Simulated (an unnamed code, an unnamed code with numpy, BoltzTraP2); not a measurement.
# How the level of theory moves the band edges of GaAs, part 2 of 2

Which level of theory is worth its cost for the band edges of GaAs?

unnamed code; DFT PBEsol, scalar-relativistic, plane waves, PAW (the session's first sound run).

So far, gap on the ground-state mesh (eV): step 2 (run at the given cell, PBEsol) 0.442; step 5 (LDA, smearing width 0.01 eV, other band count) 0.285; step 6 (PBE, smearing width 0.01 eV) 0.516; step 7 (PBE, smearing width 0.01 eV, other band count) 0.516; step 8 (r2SCAN, cutoff 500 eV, smearing width 0.01 eV) 1.02.

### 9. Curvature at the band edges, r2SCAN

Level of this step: DFT r2SCAN, scalar-relativistic, plane waves, PAW (unnamed code).

Against step 7, at the same geometry, the functional and the cutoff change.

Input file input.yaml:

```yaml
crystal:
  lattice:
    - [0.0, 2.82685, 2.82685]
    - [2.82685, 0.0, 2.82685]
    - [2.82685, 2.82685, 0.0]
  atoms:
    - { symbol: Ga, position: [0.0, 0.0, 0.0] }
    - { symbol: As, position: [0.75, 0.75, 0.75] }
kpoints:
  mp_grid: { grid: [12, 12, 12] }
hamiltonian:
  xc: r2scan
scf:
  occupations: { method: gaussian, width: 0.01 }
  n_extra_bands: 8
output:
  eigenvalues: true
  eigenstates:
    kpoints:
      - [0.0, 0.0, 0.0]
      - [0.0, 0.003599257, 0.003599257]
      - [0.003599257, 0.0, 0.003599257]
      - [0.003599257, 0.003599257, 0.0]
      - [0.002545059, 0.002545059, 0.005090118]
      - [-0.002545059, 0.002545059, 0.0]
      - [0.002545059, 0.005090118, 0.002545059]
      - [-0.002545059, 0.0, 0.002545059]
      [... 204 more points cut here ...]
checkpoint:
  read: start.run
  write: ck
  compress: false
  write_wavefunctions: false
  write_every: 100000
```

The cutoff isn't typed and follows the default for these files.

Launch:

```sh
dft run input.yaml --threads 4 --pin off --max-ram 9216MiB --backend cpu --events-out ev --progress --plain --runs-dir out
```

Numbers of over 12 decimals in the logs are rounded to 6 here.

Log:

```text
[...]
Crystal: 2 atoms, lattice volume = 45.179 Å³
Basis set: ecut = 500 eV, 1139 PW (Γ), exchange–correlation on 120×120×120 points (64 copies of the dense FFT grid, shifted against one another)
Bands: 22, of which v1, the nominal top of the filled ones, is band 14 counted from 1 (13 counted from 0)
Symmetry: 24 space group operations
[...]
k-points: 72 of 1728 (time reversal used)
[...]
--- Band table (eV; the first three rows and the last of 72) ---
  k-point 0: bands = [... 10 lower, -5.2720, 7.9365, 7.9365, 7.9365, 8.9524, 11.9871, 11.9871, 11.9871, ... 4 higher]
  k-point 1: bands = [... 10 lower, -5.1855, 6.8081, 7.8202, 7.8202, 9.6930, 12.1621, 12.1621, 12.1706, ... 4 higher]
  k-point 2: bands = [... 10 lower, -4.9340, 5.2457, 7.5449, 7.5449, 9.9644, 12.5562, 12.5562, 13.0482, ... 4 higher]
  k-point 71: bands = [... 10 lower, -2.5848, 1.1488, 4.2944, 4.5028, 12.9704, 13.0075, 13.8557, 14.4300, ... 4 higher]
[key lines of the parts left out:]
SCF converged after 2 iterations
Free energy (F): -8655.757430 eV
Fermi energy:    8.444469 eV
```

Run time: 6.9 s. Hardware: 4 threads of Intel Xeon Platinum 8488C (Sapphire Rapids), shared host; peak memory 0.57 GiB; 26 s of CPU time.

This step gave:

| Property | Result |
| --- | --- |
| gap | 1.016 eV |
| least direct gap at the extrema | 1.016 eV |

Principal masses from central differences at 0.008 and 0.03 1/Å; none where several bands meet, where no mass tensor could be fitted or where the gap at the point is too small for a parabola. Band extrema:

| band | point | k1 | k2 | k3 | valleys in the zone | degeneracy | E - E_VBM (eV) | direct gap there (eV) | m1 (m_e) | m2 (m_e) | m3 (m_e) | DOS mass of one valley (m_e) | conductivity mass (m_e) | non-parabolicity (1/eV) |
| --- | --- | --- | --- | --- | --- | --- | --- | --- | --- | --- | --- | --- | --- | --- |
| conduction | Γ | 0 | 0 | 0 | 1 | 1 | 1.016 | 1.016 | 0.0532 | 0.0532 | 0.0532 | 0.0532 | 0.0532 | 1.1 |
| conduction | L | 0 | 0 | -0.5 | 4 | 1 | 1.375 | 2.559 | 0.11 | 0.11 | 1.7 | 0.273 | 0.159 | 0.4 |
| conduction | Γ-X 0.85 | 0 | 0.4264 | 0.4264 | 6 | 1 | 1.706 | 4.388 | 0.215 | 0.215 | 1.03 | 0.362 | 0.291 | - |
| valence | Γ | 0 | 0 | 0 | 1 | 3 | 0 | 1.016 | - | - | - | - | - | - |

The gap goes from 0.44 eV at the first level to 1.02 eV.

### 10. Ground state, PBEsol with spin–orbit coupling

This step: DFT PBEsol, spin-orbit coupling, plane waves, PAW (unnamed code).

input.yaml, the sections that differ from step 9:

```yaml
hamiltonian:
  xc: pbesol
  pseudopotentials: { kind: paw_fr }
scf:
  occupations: { method: gaussian, width: 0.01 }
output:
  forces: true
  stress: true
  eigenvalues: true
  populations: true
magnetization:
  noncollinear: true
  spin_orbit: true
# crystal, kpoints: as in step 9
# checkpoint: removed
```

Log:

```text
[...]
non-collinear run that drives no moment, with spin-orbit: no starting moment large enough to seed its density (crystal.atoms[].spin), no starting occupations that ask for one, no magnetisation constraint and no magnetic field, so the semilocal B_xc is pinned to zero
Crystal: 2 atoms, lattice volume = 45.179 Å³
[...]
k-point 2: bands = [... 24 lower, 7.5562, 7.5562, 7.7702, 7.7735, 9.6252, 9.6252, 12.2323, 12.2323, ... 4 higher]
  k-point 71: bands = [... 24 lower, 4.4136, 4.5354, 4.6561, 4.6961, 12.5172, 12.6791, 12.7197, 12.7246, ... 4 higher]
--- Löwdin populations: 2 sites ---
  site symbol       q [e]
     0     Ga     12.9615
     1     As     14.9988
  spilling = 0.001419 (of n_electrons = 28.000000)
[key lines of the parts left out:]
SCF converged after 8 iterations
Magnetization: |M| = 0.0000 μB,  M = (+0.0000, +0.0000, +0.0000) μB
Free energy (F): -8557.057330 eV
Fermi energy:    8.326338 eV
P = ⅓ Tr σ = 0.2000 GPa (2.000 kbar)
```

The job ended after 9.4 s (4 threads; peak memory 0.71 GiB).

Numbers from this step:

| Quantity | Value |
| --- | --- |
| free energy | -8557.0573 eV |
| pressure | 0.2000 GPa |
| energy per atom | -4278.5287 eV |
| gap on the ground-state mesh | 0.3334 eV |
| direct gap on the ground-state mesh | 0.3334 eV |

Between step 4 and this run (PBEsol spin-orbit) the value for the gap on the ground-state mesh moves from 0.285 eV to 0.333 eV.

### 11. Curvature at the band edges, PBEsol with spin–orbit coupling

input.yaml, the sections that differ from step 10:

```yaml
scf:
  occupations: { method: gaussian, width: 0.01 }
  n_extra_bands: 16
output:
  eigenvalues: true
  eigenstates:
    kpoints:
      - [0.0, 0.0, 0.0]
      - [0.0, 0.003599257, 0.003599257]
      - [0.003599257, 0.0, 0.003599257]
      - [0.003599257, 0.003599257, 0.0]
      - [0.002545059, 0.002545059, 0.005090118]
      - [-0.002545059, 0.002545059, 0.0]
      - [0.002545059, 0.005090118, 0.002545059]
      - [-0.002545059, 0.0, 0.002545059]
      [... 204 more points cut here ...]
checkpoint:
  read: start.run
  write: ck
  compress: false
  write_wavefunctions: false
  write_every: 100000
# crystal, kpoints, hamiltonian, magnetization: as in step 10
```

Log:

```text
[...]
Crystal: 2 atoms, lattice volume = 45.179 Å³
Basis set: ecut = 420 eV, 893 PW (Γ)
Bands: 44, of which v1, the nominal top of the filled ones, is band 28 counted from 1 (27 counted from 0)
Symmetry: 24 space group operations + 24 with time reversal
[...]
k-points: 72 of 1728 (time reversal used)
[...]
k-point 0: bands = [... 24 lower, 8.1595, 8.1595, 8.1595, 8.1595, 8.4930, 8.4930, 11.6237, 11.6237, ... 12 higher]
  k-point 1: bands = [... 24 lower, 7.8274, 7.8274, 8.0424, 8.0445, 9.3598, 9.3598, 11.8091, 11.8091, ... 12 higher]
  k-point 2: bands = [... 24 lower, 7.5562, 7.5562, 7.7702, 7.7735, 9.6252, 9.6252, 12.2323, 12.2323, ... 12 higher]
  k-point 71: bands = [... 24 lower, 4.4136, 4.5354, 4.6561, 4.6961, 12.5172, 12.6791, 12.7197, 12.7247, ... 12 higher]
[key lines of the parts left out:]
SCF converged after 3 iterations
Magnetization: |M| = 0.0000 μB,  M = (+0.0000, +0.0000, +0.0000) μB
Free energy (F): -8557.057328 eV
Fermi energy:    8.326343 eV
```

Elapsed: 22 s, on 4 threads; peak memory 0.78 GiB.

This step gave:

| Property | Result |
| --- | --- |
| gap | 0.3335 eV |
| valence splittings | 0.3379 eV below the top, at the valence-band maximum |
| split-off energy at Γ | 0.3379 eV |
| gap on the ground-state mesh | 0.3335 eV |
| direct gap on the ground-state mesh | 0.3335 eV |
| least direct gap at the extrema | 0.3335 eV |

Principal masses from central differences at 0.008 and 0.03 1/Å; none where several bands meet, where no mass tensor could be fitted or where the gap at the point is too small for a parabola. Band extrema:

| band | point | k1 | k2 | k3 | valleys in the zone | degeneracy | E - E_VBM (eV) | direct gap there (eV) | m1 (m_e) | m2 (m_e) | m3 (m_e) | DOS mass of one valley (m_e) | conductivity mass (m_e) | non-parabolicity (1/eV) |
| --- | --- | --- | --- | --- | --- | --- | --- | --- | --- | --- | --- | --- | --- | --- |
| conduction | Γ | 0 | 0 | 0 | 1 | 2 | 0.3335 | 0.3335 | 0.0238 | 0.0238 | 0.0238 | 0.0238 | 0.0238 | 2.6 |
| conduction | L | 0 | 0 | -0.5 | 4 | 2 | 0.8189 | 1.974 | 0.0992 | 0.0992 | 1.72 | 0.257 | 0.145 | 0.47 |
| conduction | Γ-X 0.86 | 0 | 0.4307 | 0.4307 | 6 | 2 | 1.207 | 3.889 | 0.215 | 0.215 | 1.14 | 0.375 | 0.295 | - |
| valence | Γ | 0 | 0 | 0 | 1 | 4 | 0 | 0.3335 | - | - | - | - | - | - |

The gap goes from 0.44 eV at the first level to 0.33 eV, with spin–orbit coupling as the only change.

### 12. Ground state, r2SCAN with spin–orbit coupling

The same cell under r2SCAN with spin–orbit coupling, with the cutoff that its files recommend.

This step: DFT r2SCAN, spin-orbit coupling, plane waves, PAW (unnamed code).

input.yaml, the sections that differ from step 11:

```yaml
hamiltonian:
  xc: r2scan
  pseudopotentials: { kind: paw_fr }
scf:
  occupations: { method: gaussian, width: 0.01 }
output:
  forces: true
  stress: true
  eigenvalues: true
  populations: true
# crystal, kpoints, magnetization: as in step 11
# checkpoint: removed
```

Log:

```text
[...]
Crystal: 2 atoms, lattice volume = 45.179 Å³
Basis set: ecut = 500 eV, 1139 PW (Γ), exchange–correlation on 120×120×120 points (64 copies of the dense FFT grid, shifted against one another)
Bands: 36, of which v1, the nominal top of the filled ones, is band 28 counted from 1 (27 counted from 0)
[...]
k-point 2: bands = [... 24 lower, 7.4392, 7.4392, 7.6460, 7.6493, 9.9643, 9.9643, 12.4921, 12.4921, ... 4 higher]
  k-point 71: bands = [... 24 lower, 4.2273, 4.3481, 4.4860, 4.5248, 12.8518, 13.0069, 13.0432, 13.0488, ... 4 higher]
--- Löwdin populations: 2 sites ---
  site symbol       q [e]
     0     Ga     12.9082
     1     As     15.0480
  spilling = 0.001564 (of n_electrons = 28.000000)
[key lines of the parts left out:]
SCF converged after 7 iterations
Magnetization: |M| = 0.0000 μB,  M = (+0.0000, +0.0000, +0.0000) μB
Free energy (F): -8650.281198 eV
Fermi energy:    8.499349 eV
P = ⅓ Tr σ = 0.5063 GPa (5.063 kbar)
```

The job ended after 17 s (4 threads; peak memory 0.89 GiB).

This step gave:

- free energy: -8650.2812 eV
- pressure: 0.5063 GPa
- energy per atom: -4325.1406 eV
- gap on the ground-state mesh: 0.9110 eV
- direct gap on the ground-state mesh: 0.9110 eV

Against step 10 (now r2SCAN spin-orbit and cutoff 500 eV), the gap on the ground-state mesh goes from 0.333 to 0.911 eV and the pressure goes from 0.200 GPa to 0.506 GPa. The first move goes the expected way: in the generalised Kohn-Sham scheme the meta-GGA's τ-dependent potential widens gaps.

### 13. Effective masses, r2SCAN with spin–orbit coupling

The geometry of step 11 again, with the functional and the cutoff changed.

input.yaml, the sections that differ from step 12:

```yaml
scf:
  occupations: { method: gaussian, width: 0.01 }
  n_extra_bands: 16
output:
  eigenvalues: true
  eigenstates:
    kpoints:
      - [0.0, 0.0, 0.0]
      - [0.0, 0.003599257, 0.003599257]
      - [0.003599257, 0.0, 0.003599257]
      - [0.003599257, 0.003599257, 0.0]
      - [0.002545059, 0.002545059, 0.005090118]
      - [-0.002545059, 0.002545059, 0.0]
      - [0.002545059, 0.005090118, 0.002545059]
      - [-0.002545059, 0.0, 0.002545059]
      [... 204 more points cut here ...]
checkpoint:
  read: start.run
  write: ck
  compress: false
  write_wavefunctions: false
  write_every: 100000
# crystal, kpoints, hamiltonian, magnetization: as in step 12
```

Log:

```text
[...]
Crystal: 2 atoms, lattice volume = 45.179 Å³
Basis set: ecut = 500 eV, 1139 PW (Γ), exchange–correlation on 120×120×120 points (64 copies of the dense FFT grid, shifted against one another)
Bands: 44, of which v1, the nominal top of the filled ones, is band 28 counted from 1 (27 counted from 0)
Symmetry: 24 space group operations + 24 with time reversal
[...]
k-point 0: bands = [... 24 lower, 8.0437, 8.0437, 8.0437, 8.0437, 8.9548, 8.9548, 11.8642, 11.8642, ... 12 higher]
  k-point 1: bands = [... 24 lower, 7.7212, 7.7212, 7.9247, 7.9269, 9.6962, 9.6962, 12.0637, 12.0637, ... 12 higher]
  k-point 2: bands = [... 24 lower, 7.4391, 7.4391, 7.6459, 7.6493, 9.9643, 9.9643, 12.4921, 12.4921, ... 12 higher]
  k-point 71: bands = [... 24 lower, 4.2272, 4.3480, 4.4860, 4.5248, 12.8517, 13.0069, 13.0431, 13.0487, ... 12 higher]
[key lines of the parts left out:]
SCF converged after 3 iterations
Magnetization: |M| = 0.0000 μB,  M = (+0.0000, +0.0000, +0.0000) μB
Free energy (F): -8650.281198 eV
Fermi energy:    8.499307 eV
```

The job ended after 34 s (4 threads; peak memory 0.98 GiB).

This step gave:

```
gap                                 : 0.9111 eV
valence splittings                  : 0.3274 eV below the top, at the valence-band maximum
split-off energy at Γ               : 0.3274 eV
gap on the ground-state mesh        : 0.9111 eV
direct gap on the ground-state mesh : 0.9111 eV
least direct gap at the extrema     : 0.9111 eV
```

Principal masses from central differences at 0.008 and 0.03 1/Å; none where several bands meet, where no mass tensor could be fitted or where the gap at the point is too small for a parabola. Band extrema:

| band | point | k1 | k2 | k3 | valleys in the zone | degeneracy | E - E_VBM (eV) | direct gap there (eV) | m1 (m_e) | m2 (m_e) | m3 (m_e) | DOS mass of one valley (m_e) | conductivity mass (m_e) | non-parabolicity (1/eV) |
| --- | --- | --- | --- | --- | --- | --- | --- | --- | --- | --- | --- | --- | --- | --- |
| conduction | Γ | 0 | 0 | 0 | 1 | 2 | 0.9111 | 0.9111 | 0.0522 | 0.0522 | 0.0522 | 0.0522 | 0.0522 | 1.1 |
| conduction | L | 0 | 0 | -0.5 | 4 | 2 | 1.268 | 2.462 | 0.11 | 0.11 | 1.7 | 0.273 | 0.159 | 0.4 |
| conduction | Γ-X 0.85 | 0 | 0.4263 | 0.4263 | 6 | 2 | 1.599 | 4.348 | 0.215 | 0.215 | 1.03 | 0.362 | 0.292 | - |
| valence | Γ | 0 | 0 | 0 | 1 | 4 | 0 | 0.9111 | - | - | - | - | - | - |

The gap goes from 0.44 eV at the first level to 0.91 eV.

### 14. The levels side by side

This step: a comparison of the levels above (unnamed code with numpy post-processing).

Conductivity masses. Electrons: from the curvature at the edge. Holes: thermal values at 300 K, over all valleys and branches. CPU times add up the ground-state, band and mass runs of each level on shared hosts; where the first level's ground state is a relaxation, they do not compare like with like.

| level | gap (eV) | VBM | CBM | electron conductivity mass (mₑ) | hole conductivity mass (mₑ) | CPU (s) |
| --- | --- | --- | --- | --- | --- | --- |
| PBEsol, PAW | 0.442 | Γ | Γ | 0.0262 | 0.37 | 56 |
| LDA, PAW | 0.285 | Γ | Γ | 0.0175 | 0.39 | 36 |
| PBE, PAW | 0.516 | Γ | Γ | 0.0304 | 0.394 | 59 |
| r2SCAN, PAW | 1.016 | Γ | Γ | 0.0532 | 0.442 | 70 |
| PBEsol, spin-orbit coupling, PAW | 0.334 | Γ | Γ | 0.0238 | 0.435 | 258 |
| r2SCAN, spin-orbit coupling, PAW | 0.911 | Γ | Γ | 0.0522 | 0.428 | 374 |

### 15. Outcome

| Item | Value |
| --- | --- |
| PBEsol, PAW | gap 0.44 eV, Γ to Γ, electron conductivity mass 0.0262 mₑ |
| LDA, PAW | gap 0.28 eV, Γ to Γ, electron conductivity mass 0.0175 mₑ |
| PBE, PAW | gap 0.52 eV, Γ to Γ, electron conductivity mass 0.0304 mₑ |
| r2SCAN, PAW | gap 1.02 eV, Γ to Γ, electron conductivity mass 0.0532 mₑ |
| PBEsol, spin-orbit coupling, PAW | gap 0.33 eV, Γ to Γ, electron conductivity mass 0.0238 mₑ |
| r2SCAN, spin-orbit coupling, PAW | gap 0.91 eV, Γ to Γ, electron conductivity mass 0.0522 mₑ |

**Reading.** The electron mass follows the gap, from 0.018 to 0.053 mₑ, so it needs a level that gets the gap right. At the common cell the levels leave pressures from -1.9 to 3.3 GPa; each relaxed on its own would give another gap. Spin–orbit coupling changes the gap by -0.11 eV. The widest gap comes from a level without spin–orbit coupling, which acts on the edges that have heavy-atom p or d character. Every level here is semilocal, and such functionals tend to give gaps that are too small, so their spread is no measure of the error. All levels share one cell, so the differences come from the level of theory, with the cutoffs and files that go with it.

Calculation against experiment:

| quantity | measured | PBEsol | LDA | PBE | r2SCAN | PBEsol spin-orbit | r2SCAN spin-orbit |
| --- | --- | --- | --- | --- | --- | --- | --- |
| band gap (direct gap) (eV) | 1.418 | 0.44 (-0.98 eV) | 0.28 (-1.13 eV) | 0.52 (-0.90 eV) | 1.02 (-0.40 eV) | 0.33 (-1.08 eV) | 0.91 (-0.51 eV) |

Cost of the run behind each value, in core time: PBEsol 18 s, LDA 14 s, PBE 19 s, r2SCAN 28 s, PBEsol spin-orbit 87 s, r2SCAN spin-orbit 2.3 min.

Measured values from arxiv:0805.2212 (2008).

How well it matches: For the band gap, of the levels listed nearest comes r2SCAN (-0.40 eV, a clear miss) and farthest LDA (-1.13 eV, a clear miss). Local and semilocal functionals usually give gaps below the measured ones. An optical gap can lie under the band gap by the exciton's binding. Zero-point and thermal motion shift the measured gap. No cell relaxation is part of this session.

[Launcher and loader lines and one remark on files are left out of these logs.]

[Logs are printed without paths, hosts, clocks, repeated set-up lines and the standing remarks that a program may print on its own settings, such as how far it seeks lower states.]

[Hosts, paths, dates, database ids (printed as entryN), source tags and the programs' standing remarks are cut or masked in the printed files.]
